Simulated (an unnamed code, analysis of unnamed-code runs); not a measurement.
# A hop of F in BaBrF (P4/nmm), charge +1, part 2 of 4

How high is the barrier when F changes place in BaBrF (P4/nmm)? The case: V_F hop (3.2 Å), charge +1, in a cell of 48 host atoms with 1 F taken out.

unnamed code; plane-wave PAW DFT, PBEsol; nudged elastic band between two relaxed defect structures at fixed charge in a uniform background.

So far: Set-up; Relaxation of the start point, charge +1; Relaxation of the end point, charge +1.

## Step 4: Nudged elastic band, charge +1

7 movable images are laid between the ends on a pair-potential path, which keeps atoms from colliding in the first guess. Each image feels the true force across the path and a spring force along it. The highest image is set to climb to the top of the path.

This step: plane-wave PAW DFT, PBEsol; nudged elastic band between two relaxed defect structures at fixed charge in a uniform background.

qp1.neb/input.yaml

```yaml
crystal:
  lattice:
    - [8.91499629, 0.0, 0.0]
    - [0.0, 8.91499629, 0.0]
    - [0.0, 0.0, 14.7771965]
  atoms:
    - { symbol: Ba, position: [-0.00011391, 0.25089606, 0.40469367] }
    - { symbol: Ba, position: [0.24974217, -2.248e-05, 0.09498388] }
    - { symbol: Br, position: [0.2465708, -8.091e-05, 0.32441679] }
    - { symbol: Br, position: [-0.00014531, 0.25418235, 0.17853116] }
    - { symbol: F, position: [0.24976308, 0.24987327, -8.334e-05] }
    - { symbol: F, position: [-0.00015148, -3.135e-05, -4.831e-05] }
    - { symbol: Ba, position: [-0.00016247, 0.24984525, 0.90486351] }
    - { symbol: Ba, position: [0.25081261, -0.00010625, 0.59515279] }
    - { symbol: Br, position: [0.2540824, -8.555e-05, 0.82130719] }
    - { symbol: Br, position: [-0.00012259, 0.24672147, 0.67544157] }
    - { symbol: F, position: [0.25423257, 0.25429874, 0.49992259] }
    - { symbol: F, position: [-0.00014513, -4.985e-05, 0.49993854] }
    - { symbol: Ba, position: [-0.0001844, 0.74898889, 0.40469833] }
    - { symbol: Ba, position: [0.25021561, 0.49995485, 0.09629326] }
    - { symbol: Br, position: [0.26571, 0.49997185, 0.33399823] }
    - { symbol: Br, position: [-0.00012418, 0.74572376, 0.17854365] }
    - { symbol: F, position: [0.24976184, 0.75007439, -6.49e-05] }
    - { symbol: F, position: [-0.00014437, 0.49995942, 0.0007873] }
    - { symbol: Ba, position: [-0.00014366, 0.75008307, 0.90487787] }
    - { symbol: Ba, position: [0.23503626, 0.49994584, 0.60279003] }
    - { symbol: Br, position: [0.24756145, 0.49997551, 0.824984] }
    - { symbol: Br, position: [-0.0001588, 0.75320232, 0.67543409] }
    - { symbol: F, position: [0.25423581, 0.74554292, 0.4998874] }
    - { symbol: F, position: [-0.00016369, 0.49995089, 0.50068364] }
    - { symbol: Ba, position: [0.49984909, 0.23516497, 0.39708057] }
    - { symbol: Ba, position: [0.74997564, -3.11e-05, 0.09499516] }
    - { symbol: Br, position: [0.75310382, -2.24e-06, 0.32442524] }
    - { symbol: Br, position: [0.49987968, 0.24764768, 0.17488008] }
    - { symbol: F, position: [0.74994327, 0.24987282, -8.455e-05] }
    - { symbol: F, position: [0.49986876, -1.517e-05, -0.00095838] }
    - { symbol: Ba, position: [0.49984746, 0.2503291, 0.90351462] }
    - { symbol: Ba, position: [0.7489144, -2.351e-05, 0.59515665] }
    - { symbol: Br, position: [0.74564317, -5.027e-05, 0.82130216] }
    - { symbol: Br, position: [0.4998343, 0.26590206, 0.66578754] }
    - { symbol: F, position: [0.74548076, 0.25433713, 0.49989817] }
    - { symbol: F, position: [0.49986206, -5.409e-05, 0.4991687] }
    - { symbol: Ba, position: [0.49987682, 0.76475049, 0.39706387] }
    - { symbol: Ba, position: [0.74948852, 0.499953, 0.09630313] }
    - { symbol: Br, position: [0.73397638, 0.49994996, 0.33399413] }
    - { symbol: Br, position: [0.49985712, 0.75225843, 0.17486625] }
    - { symbol: F, position: [0.74995671, 0.75005774, -6.833e-05] }
    - { symbol: F, position: [0.49984881, 0.49995721, -8.802e-05] }
    - { symbol: Ba, position: [0.49986101, 0.74961414, 0.9035531] }
    - { symbol: Ba, position: [0.76467269, 0.49994865, 0.60280489] }
    - { symbol: Br, position: [0.75218417, 0.49996946, 0.82498717] }
    - { symbol: Br, position: [0.499859, 0.73397078, 0.66576169] }
    - { symbol: F, position: [0.7454721, 0.74556796, 0.49992245] }
total_charge: 1
basis:
  ecutwfc: 420
  xc_grid: 2
hamiltonian:
  xc: pbesol
kpoints:
  mp_grid: { grid: [1, 1, 1] }
scf:
  occupations: { method: fixed }
  max_iter: 80
output:
  forces: true
neb:
  images: 7
  f_tol: 0.05
  climbing: true
  initial_path: idpp
  max_iterations: 45
  order_check: false
  optimiser: lbfgs
  final_atoms:
    - { symbol: Ba, position: [0.0143286, 0.25029315, 0.39715886] }
    - { symbol: Ba, position: [0.24950889, 0.00020541, 0.09500006] }
[... 8 atom lines left out ...]
    - { symbol: F, position: [0.24961654, 0.25028364, 0.49894291] }
[... 12 atom lines left out ...]
    - { symbol: F, position: [-0.00494533, 0.49575949, 0.4999046] }
    - { symbol: Ba, position: [0.48489778, 0.25028136, 0.3971602] }
[... 6 atom lines left out ...]
    - { symbol: Ba, position: [0.7495917, -0.01445163, 0.60265435] }
[... 1 atom line left out ...]
    - { symbol: Br, position: [0.51540736, 0.2502828, 0.66588804] }
    - { symbol: F, position: [0.50412149, 0.49576024, 0.49990173] }
    - { symbol: F, position: [0.50411453, 0.00477731, 0.49990812] }
    - { symbol: Ba, position: [0.50051536, 0.75026046, 0.40458953] }
[... 1 atom line left out ...]
    - { symbol: Br, position: [0.74960195, 0.48444579, 0.33390729] }
[... 4 atom lines left out ...]
    - { symbol: Ba, position: [0.74959809, 0.51498828, 0.60268129] }
[... 2 atom lines left out ...]
    - { symbol: F, position: [0.74963334, 0.75024943, 0.50087014] }
```

Run with:

```bash
$ dft run input.yaml --threads 4 --pin off --max-ram 7536MiB --backend cpu --events-out ev --progress --plain --runs-dir out
```

Numbers of over 12 decimals in the logs are rounded to 6 here.

Log:

```text
[...]
Warning: neb: disabling space-group detection — the band's intermediate images generally break the endpoint symmetry, so no spatial operation reduces the k-mesh or symmetrises the density, except that a semilocal band can use its path's symmetry ahead of [...]
[...]
parallel-image band execution: 4 concurrent image workers
NEB image 0
Crystal: 47 atoms, lattice volume = 1174.450 Å³
Basis set: ecut = 420 eV, 22961 PW (Γ), exchange–correlation on 120×120×200 points (8 copies of the dense FFT grid, shifted against one another)
Bands: 235, of which v1, the nominal top of the filled ones, is band 188 counted from 1 (187 counted from 0)
Symmetry: 1 space group operations
k-points: 1
[...]
SCF iter   1: F=—  HF=-149702.994532 eV  |F-HF|=—  |Δ(HF+E_count)|=         —  Δρ=3.27e-3  dr2=2.43e-1  ethr=1.77e-3  ⟨swp⟩=8.0  Hψ=885  notcnv=0  defer=45
[...]
SCF iter  10: F=-149702.937064 eV  HF=-149702.937064 eV  |F-HF|=7.42e-9  |Δ(HF+E_count)|=   3.19e-8  Δρ=1.63e-6  dr2=2.15e-8  ethr=2.66e-11  ⟨swp⟩=5.0  Hψ=806  notcnv=0
SCF 1 converged in 10 iterations: F = -149702.937064 eV  dr2 = 2.15e-8
[...]
NSCF: frozen V_eff on 1 k-points
NEB image 8
SCF iter   1: F=—  HF=-149702.994421 eV  |F-HF|=—  |Δ(HF+E_count)|=         —  Δρ=3.27e-3  dr2=2.44e-1  ethr=1.77e-3  ⟨swp⟩=8.0  Hψ=885  notcnv=0  defer=45
[...]
SCF iter  10: F=-149702.937000 eV  HF=-149702.937000 eV  |F-HF|=6.98e-9  |Δ(HF+E_count)|=   3.06e-8  Δρ=1.61e-6  dr2=2.12e-8  ethr=2.66e-11  ⟨swp⟩=5.0  Hψ=806  notcnv=0
SCF 2 converged in 10 iterations: F = -149702.937000 eV  dr2 = 2.12e-8
[...]
NEB end point (image 0): max|allowed force component| = 9.821e-3 eV/Å (the criterion of neb.relax_end_points is 1.000e-2)
NEB end point (image 8): max|allowed force component| = 1.546e-2 eV/Å (the criterion of neb.relax_end_points is 1.000e-2)
NEB image 1
SCF iter   1: F=—  HF=-149702.827755 eV  |F-HF|=—  |Δ(HF+E_count)|=         —  Δρ=3.24e-3  dr2=2.30e-1  ethr=1.77e-3  ⟨swp⟩=10.0  Hψ=894  notcnv=0  defer=45
[...]
SCF iter   9: F=-149702.774931 eV  HF=-149702.774931 eV  |F-HF|=3.72e-8  |Δ(HF+E_count)|=   1.26e-6  Δρ=1.63e-6  dr2=4.66e-8  ethr=2.66e-11  ⟨swp⟩=5.0  Hψ=937  notcnv=0
SCF 3 converged in 9 iterations: F = -149702.774931 eV  dr2 = 4.66e-8
NEB image 2
SCF iter   1: F=—  HF=-149702.516828 eV  |F-HF|=—  |Δ(HF+E_count)|=         —  Δρ=3.24e-3  dr2=2.21e-1  ethr=1.77e-3  ⟨swp⟩=10.0  Hψ=894  notcnv=0  defer=45
[...]
SCF iter   9: F=-149702.465153 eV  HF=-149702.465153 eV  |F-HF|=2.00e-8  |Δ(HF+E_count)|=   8.82e-7  Δρ=1.53e-6  dr2=2.71e-8  ethr=2.66e-11  ⟨swp⟩=5.0  Hψ=926  notcnv=0
SCF 4 converged in 9 iterations: F = -149702.465153 eV  dr2 = 2.71e-8
NEB image 3
SCF iter   1: F=—  HF=-149702.237174 eV  |F-HF|=—  |Δ(HF+E_count)|=         —  Δρ=3.27e-3  dr2=2.14e-1  ethr=1.77e-3  ⟨swp⟩=8.0  Hψ=889  notcnv=0  defer=46
[...]
SCF iter  10: F=-149702.184908 eV  HF=-149702.184908 eV  |F-HF|=8.35e-9  |Δ(HF+E_count)|=   2.58e-8  Δρ=8.85e-7  dr2=1.05e-8  ethr=2.66e-11  ⟨swp⟩=2.0  Hψ=791  notcnv=0
SCF 5 converged in 10 iterations: F = -149702.184908 eV  dr2 = 1.05e-8
NEB image 4
SCF iter   1: F=—  HF=-149702.126638 eV  |F-HF|=—  |Δ(HF+E_count)|=         —  Δρ=3.29e-3  dr2=2.12e-1  ethr=1.77e-3  ⟨swp⟩=8.0  Hψ=886  notcnv=0  defer=46
[...]
SCF iter  10: F=-149702.073116 eV  HF=-149702.073116 eV  |F-HF|=4.74e-9  |Δ(HF+E_count)|=   2.34e-8  Δρ=6.11e-7  dr2=5.21e-9  ethr=2.66e-11  ⟨swp⟩=2.0  Hψ=696  notcnv=0
SCF 6 converged in 10 iterations: F = -149702.073116 eV  dr2 = 5.21e-9
NEB image 5
SCF iter   1: F=—  HF=-149702.236036 eV  |F-HF|=—  |Δ(HF+E_count)|=         —  Δρ=3.27e-3  dr2=2.14e-1  ethr=1.77e-3  ⟨swp⟩=8.0  Hψ=886  notcnv=0  defer=46
[...]
SCF iter  10: F=-149702.183680 eV  HF=-149702.183680 eV  |F-HF|=9.26e-9  |Δ(HF+E_count)|=   3.06e-8  Δρ=8.54e-7  dr2=1.02e-8  ethr=2.66e-11  ⟨swp⟩=3.0  Hψ=809  notcnv=0
SCF 7 converged in 10 iterations: F = -149702.183680 eV  dr2 = 1.02e-8
NEB image 6
SCF iter   1: F=—  HF=-149702.515211 eV  |F-HF|=—  |Δ(HF+E_count)|=         —  Δρ=3.24e-3  dr2=2.21e-1  ethr=1.77e-3  ⟨swp⟩=9.0  Hψ=888  notcnv=0  defer=46
[...]
SCF iter   9: F=-149702.463432 eV  HF=-149702.463432 eV  |F-HF|=3.12e-8  |Δ(HF+E_count)|=   8.59e-7  Δρ=3.24e-6  dr2=8.49e-8  ethr=2.66e-11  ⟨swp⟩=5.0  Hψ=896  notcnv=0
SCF 8 converged in 9 iterations: F = -149702.463432 eV  dr2 = 8.49e-8
NEB image 7
SCF iter   1: F=—  HF=-149702.826179 eV  |F-HF|=—  |Δ(HF+E_count)|=         —  Δρ=3.24e-3  dr2=2.30e-1  ethr=1.77e-3  ⟨swp⟩=10.0  Hψ=890  notcnv=0  defer=45
[...]
SCF iter   9: F=-149702.773381 eV  HF=-149702.773381 eV  |F-HF|=1.95e-8  |Δ(HF+E_count)|=   1.26e-6  Δρ=2.38e-6  dr2=6.58e-8  ethr=2.66e-11  ⟨swp⟩=5.0  Hψ=937  notcnv=0
SCF 9 converged in 9 iterations: F = -149702.773381 eV  dr2 = 6.58e-8
NEB iter   1: max|band force component| = 8.692e-1 eV/Å  barrier→ = 0.8639 eV  barrier← = 0.8639 eV  Δτ_max = 0.0124 Å  (86 SCF iters)
NEB image 1
[...]
SCF iter   5: F=-149702.781186 eV  HF=-149702.781186 eV  |F-HF|=1.53e-8  |Δ(HF+E_count)|=   4.43e-8  Δρ=1.77e-6  dr2=4.73e-8  ethr=2.66e-11  ⟨swp⟩=3.0  Hψ=987  notcnv=0
SCF 10 converged in 5 iterations: F = -149702.781186 eV  dr2 = 4.73e-8
NEB image 2
[...]
SCF iter   6: F=-149702.482530 eV  HF=-149702.482530 eV  |F-HF|=6.98e-9  |Δ(HF+E_count)|=   5.86e-8  Δρ=1.51e-6  dr2=1.92e-8  ethr=2.66e-11  ⟨swp⟩=4.0  Hψ=803  notcnv=0
SCF 11 converged in 6 iterations: F = -149702.482530 eV  dr2 = 1.92e-8
NEB image 3
[...]
SCF iter   6: F=-149702.212880 eV  HF=-149702.212880 eV  |F-HF|=7.68e-9  |Δ(HF+E_count)|=   6.06e-8  Δρ=1.54e-6  dr2=2.14e-8  ethr=2.66e-11  ⟨swp⟩=4.0  Hψ=803  notcnv=0
SCF 12 converged in 6 iterations: F = -149702.212880 eV  dr2 = 2.14e-8
NEB image 4
[...]
SCF iter   6: F=-149702.105187 eV  HF=-149702.105187 eV  |F-HF|=8.91e-9  |Δ(HF+E_count)|=   4.80e-8  Δρ=1.57e-6  dr2=2.31e-8  ethr=2.66e-11  ⟨swp⟩=4.0  Hψ=803  notcnv=0
SCF 13 converged in 6 iterations: F = -149702.105187 eV  dr2 = 2.31e-8
NEB image 5
[...]
SCF iter   6: F=-149702.211674 eV  HF=-149702.211674 eV  |F-HF|=7.25e-9  |Δ(HF+E_count)|=   6.01e-8  Δρ=1.52e-6  dr2=2.10e-8  ethr=2.66e-11  ⟨swp⟩=4.0  Hψ=803  notcnv=0
SCF 14 converged in 6 iterations: F = -149702.211674 eV  dr2 = 2.10e-8
NEB image 6
[...]
NEB image 1
[...]
SCF iter   5: F=-149702.854127 eV  HF=-149702.854127 eV  |F-HF|=2.91e-10  |Δ(HF+E_count)|=   7.21e-8  Δρ=1.28e-6  dr2=2.15e-8  ethr=2.66e-11  ⟨swp⟩=3.0  Hψ=865  notcnv=0
SCF 80 converged in 5 iterations: F = -149702.854127 eV  dr2 = 2.15e-8
NEB image 2
[...]
SCF iter   5: F=-149702.617078 eV  HF=-149702.617078 eV  |F-HF|=2.12e-9  |Δ(HF+E_count)|=   4.42e-7  Δρ=2.61e-6  dr2=7.95e-8  ethr=2.66e-11  ⟨swp⟩=4.0  Hψ=980  notcnv=0
SCF 81 converged in 5 iterations: F = -149702.617078 eV  dr2 = 7.95e-8
NEB image 3
[...]
SCF iter   5: F=-149702.386340 eV  HF=-149702.386340 eV  |F-HF|=4.57e-9  |Δ(HF+E_count)|=   9.81e-9  Δρ=1.31e-6  dr2=2.56e-8  ethr=2.66e-11  ⟨swp⟩=5.0  Hψ=835  notcnv=0
SCF 82 converged in 5 iterations: F = -149702.386340 eV  dr2 = 2.56e-8
NEB image 4
[...]
SCF iter   4: F=-149702.293259 eV  HF=-149702.293259 eV  |F-HF|=2.89e-8  |Δ(HF+E_count)|=   9.82e-8  Δρ=3.14e-6  dr2=8.02e-8  ethr=2.66e-11  ⟨swp⟩=6.0  Hψ=956  notcnv=0
SCF 83 converged in 4 iterations: F = -149702.293259 eV  dr2 = 8.02e-8
NEB image 5
[...]
SCF iter   5: F=-149702.386150 eV  HF=-149702.386150 eV  |F-HF|=4.22e-9  |Δ(HF+E_count)|=   9.11e-9  Δρ=1.24e-6  dr2=2.34e-8  ethr=2.66e-11  ⟨swp⟩=5.0  Hψ=806  notcnv=0
SCF 84 converged in 5 iterations: F = -149702.386150 eV  dr2 = 2.34e-8
NEB image 6
[...]
SCF iter   5: F=-149702.616499 eV  HF=-149702.616499 eV  |F-HF|=1.72e-9  |Δ(HF+E_count)|=   4.23e-7  Δρ=2.58e-6  dr2=7.69e-8  ethr=2.66e-11  ⟨swp⟩=4.0  Hψ=980  notcnv=0
SCF 85 converged in 5 iterations: F = -149702.616499 eV  dr2 = 7.69e-8
NEB image 7
[...]
SCF iter   5: F=-149702.853445 eV  HF=-149702.853445 eV  |F-HF|=1.98e-8  |Δ(HF+E_count)|=   2.35e-8  Δρ=2.79e-6  dr2=5.88e-8  ethr=2.66e-11  ⟨swp⟩=5.0  Hψ=801  notcnv=0
SCF 86 converged in 5 iterations: F = -149702.853445 eV  dr2 = 5.88e-8
NEB image 1
[...]
NEB image 2
[...]
NEB image 3
[...]
NEB image 5
[...]
NEB image 6
[...]
NEB image 7
[...]
NEB image 4
[...]
the band table was solved once a step of the walk had ended and its energy, with any forces and stress, was formed, with the checks that follow a solve (1153 applications of the Hamiltonian). They found nothing against the state; [...]
NEB iter  12: max|band force component| = 1.040e-2 eV/Å  barrier→ = 0.6438 eV  barrier← = 0.6437 eV  CI = image 4  Δτ_max = 0.0000 Å  (34 SCF iters)
SCF converged after 4 iterations
Free energy (F): -149702.293259 eV
[...]
Internal energy: -149702.293259 eV  (E = F + TS)
E sigma→0 (E₀):  -149702.293259 eV
Fermi energy:    5.171583 eV
[...]
--- Forces (eV/Å), atoms counted from 1 ---
  atom   1  Ba    -0.00281699     0.00028303     0.00024327
  atom   2  Ba     0.00041422     0.00037367     0.00189958
  [... 8 atoms left out ...]
  atom  11  F      0.00122638     0.00155312     0.00187039
  [... 12 atoms left out ...]
  atom  24  F     -0.00163828     0.00022543     0.00055755
  atom  25  Ba    -0.00141148    -0.00140804     0.00198275
  [... 6 atoms left out ...]
  atom  32  Ba     0.00091760    -0.00043011     0.00164691
  [... 1 atom left out ...]
  atom  34  Br     0.00072480     0.00080226     0.00066913
  atom  35  F      0.00604030     0.00604655    -0.00638591
  atom  36  F      0.00148310     0.00127592     0.00181314
  [... 2 atoms left out ...]
  atom  39  Br     0.00153030     0.00161419    -0.00603488
  [... 4 atoms left out ...]
  atom  44  Ba     0.00137884     0.00138734     0.00285837
  [... 2 atoms left out ...]
  atom  47  F      0.00015260    -0.00159281     0.00052126
  max |Σ_I F_I| component: 8.96e-5 eV/Å
--- Band table (eV) ---
[...]
this run last wrote the band of iteration 12 to <dir>
--- NEB band (9 images, 12 band iterations, 529 SCF iterations) ---
  forward barrier  = 0.643805 eV
  backward barrier = 0.643741 eV
  climbing image's point = of an order that was not read
  energies are F+E_penalty+E_count in eV, relative to image 0
  image     s (Å)  Δ vs image 0  max|band force component| (eV/Å)
      0    0.0000      0.000000                                 —
      1    0.4248      0.082938                          9.882e-3
      2    0.8507      0.319986                          9.852e-3
      3    1.2757      0.550724                          1.028e-2
  *   4    1.7021      0.643805                          6.385e-3
      5    2.1280      0.550914                          1.040e-2
      6    2.5525      0.320565                          9.720e-3
      7    2.9778      0.083620                          9.987e-3
      8    3.4018      0.000064                                 —
  climbing-image geometry (image 4):
  cell:  # Å, volume = 1174.4496 Å³
    - [8.91499629, 0.0, 0.0]
    - [0.0, 8.91499629, 0.0]
    - [0.0, 0.0, 14.7771965]
  atoms:
    - { symbol: Ba, position: [0.007956, 0.256019, 0.398651] }
    - { symbol: Ba, position: [0.248790, -0.000784, 0.094492] }
    - { symbol: Br, position: [0.242048, -0.007550, 0.325393] }
    - { symbol: Br, position: [0.004076, 0.251386, 0.176513] }
    - { symbol: F, position: [0.247823, 0.250344, -0.000624] }
    - { symbol: F, position: [-0.000450, 0.000226, -3.0647894817953126e-5] }
    - { symbol: Ba, position: [0.000141, 0.248917, 0.904315] }
    - { symbol: Ba, position: [0.251669, 0.002067, 0.592931] }
    - { symbol: Br, position: [0.249233, -0.000343, 0.822417] }
    - { symbol: Br, position: [-0.009602, 0.244963, 0.670598] }
    - { symbol: F, position: [0.251923, 0.254387, 0.497451] }
    - { symbol: F, position: [-0.008409, 0.008448, 0.499905] }
    - { symbol: Ba, position: [-0.002147, 0.748250, 0.407138] }
    - { symbol: Ba, position: [0.249305, 0.501545, 0.095495] }
    - { symbol: Br, position: [0.259285, 0.505532, 0.329175] }
    - { symbol: Br, position: [-0.000158, 0.750266, 0.177746] }
    - { symbol: F, position: [0.249800, 0.749975, -3.122265690196016e-5] }
    - { symbol: F, position: [0.001489, 0.500152, 0.000437] }
    - { symbol: Ba, position: [0.000560, 0.750986, 0.905163] }
    - { symbol: Ba, position: [0.242048, 0.494014, 0.601032] }
    - { symbol: Br, position: [0.245542, 0.499214, 0.823313] }
    - { symbol: Br, position: [0.007267, 0.757672, 0.674009] }
    - { symbol: F, position: [0.258050, 0.741987, 0.499906] }
    - { symbol: F, position: [-0.002268, 0.495612, 0.502232] }
    - { symbol: Ba, position: [0.488077, 0.238479, 0.385604] }
    - { symbol: Ba, position: [0.751120, -0.000269, 0.095496] }
    - { symbol: Br, position: [0.755131, 0.009690, 0.329178] }
    - { symbol: Br, position: [0.498047, 0.248470, 0.168327] }
    - { symbol: F, position: [0.751727, 0.248389, -5.345934435679949e-5] }
    - { symbol: F, position: [0.499917, -0.001752, -0.000621] }
    - { symbol: Ba, position: [0.498555, 0.248980, 0.905753] }
    - { symbol: Ba, position: [0.743615, -0.007550, 0.601028] }
    - { symbol: Br, position: [0.748796, -0.004037, 0.823313] }
    - { symbol: Br, position: [0.498166, 0.248568, 0.680476] }
    - { symbol: F, position: [0.623674, 0.374076, 0.500535] }
    - { symbol: F, position: [0.503988, 0.002320, 0.497452] }
    - { symbol: Ba, position: [0.505620, 0.758355, 0.398650] }
    - { symbol: Ba, position: [0.750955, 0.501380, 0.094267] }
    - { symbol: Br, position: [0.750489, 0.500889, 0.320218] }
    - { symbol: Br, position: [0.500967, 0.754498, 0.176514] }
    - { symbol: F, position: [0.749724, 0.751915, 0.000440] }
    - { symbol: F, position: [0.497961, 0.502155, -5.370352409817744e-5] }
    - { symbol: Ba, position: [0.498493, 0.750568, 0.904315] }
    - { symbol: Ba, position: [0.761211, 0.511612, 0.613826] }
    - { symbol: Br, position: [0.751289, 0.501712, 0.831120] }
    - { symbol: Br, position: [0.494563, 0.740803, 0.670599] }
    - { symbol: F, position: [0.745215, 0.748129, 0.502232] }
```

Wall time 6.9 min (4 threads of Arm Neoverse V2, shared host); peak memory 3.7 GiB; 24 min of CPU time.

In the SCF lines HF is the Harris–Foulkes energy and dr2 the Hartree energy of the density residual, in eV; the loop may stop once dr2 is under the threshold and the program's other checks hold. Hψ counts applications of the Hamiltonian.

Images along the path:

| image | path (Å) | energy (eV) | F35: x, y, z (Å) |
| --- | --- | --- | --- |
| 0 | 0.000 | 0.0000 | 6.646, 2.267, 7.387 |
| 1 | 0.425 | 0.0829 | 6.421, 2.479, 7.395 |
| 2 | 0.851 | 0.3200 | 6.142, 2.752, 7.398 |
| 3 | 1.276 | 0.5507 | 5.855, 3.040, 7.397 |
| 4 | 1.702 | 0.6438 | 5.560, 3.335, 7.396 |
| 5 | 2.128 | 0.5509 | 5.265, 3.629, 7.397 |
| 6 | 2.552 | 0.3206 | 4.978, 3.916, 7.398 |
| 7 | 2.978 | 0.0836 | 4.705, 4.195, 7.395 |
| 8 | 3.402 | 0.0001 | 4.494, 4.420, 7.387 |

Numbers from this step:

```yaml
free_energy: -149702.2933 eV
barrier_forward: 0.6438 eV
barrier_backward: 0.6437 eV
end_less_start: 6.41e-5 eV
hop_length: 3.043 Å
```

Track of the atom that was set to move:

| image | x (Å) | y (Å) | z (Å) | nearest neighbour | distance (Å) |
| --- | --- | --- | --- | --- | --- |
| 0 | 6.646 | 2.267 | 7.387 | Ba | 2.669 |
| 1 | 6.421 | 2.479 | 7.395 | Ba | 2.59 |
| 2 | 6.142 | 2.752 | 7.398 | Ba | 2.49 |
| 3 | 5.855 | 3.04 | 7.397 | Ba | 2.429 |
| 4 | 5.56 | 3.335 | 7.397 | Ba | 2.41 |
| 5 | 5.265 | 3.629 | 7.397 | Ba | 2.429 |
| 6 | 4.978 | 3.916 | 7.398 | Ba | 2.49 |
| 7 | 4.705 | 4.195 | 7.395 | Ba | 2.589 |
| 8 | 4.494 | 4.42 | 7.387 | Ba | 2.669 |

The band met its tolerance of 0.05 eV/Å after 12 iterations, with image 4 on top (the start counts as 0). F35, which moves farthest between the ends, has 4 Ba at 2.67 Å nearest at the start and 2 Ba at 2.41 Å at the top.

(Continued in part 3 of 4.)

[Logs are printed without paths, hosts, clocks, repeated set-up lines and the standing remarks that a program may print on its own settings, such as how far it seeks lower states.]

[Hosts, paths, dates, database ids (printed as entryN), source tags and the programs' standing remarks are cut or masked in the printed files.]
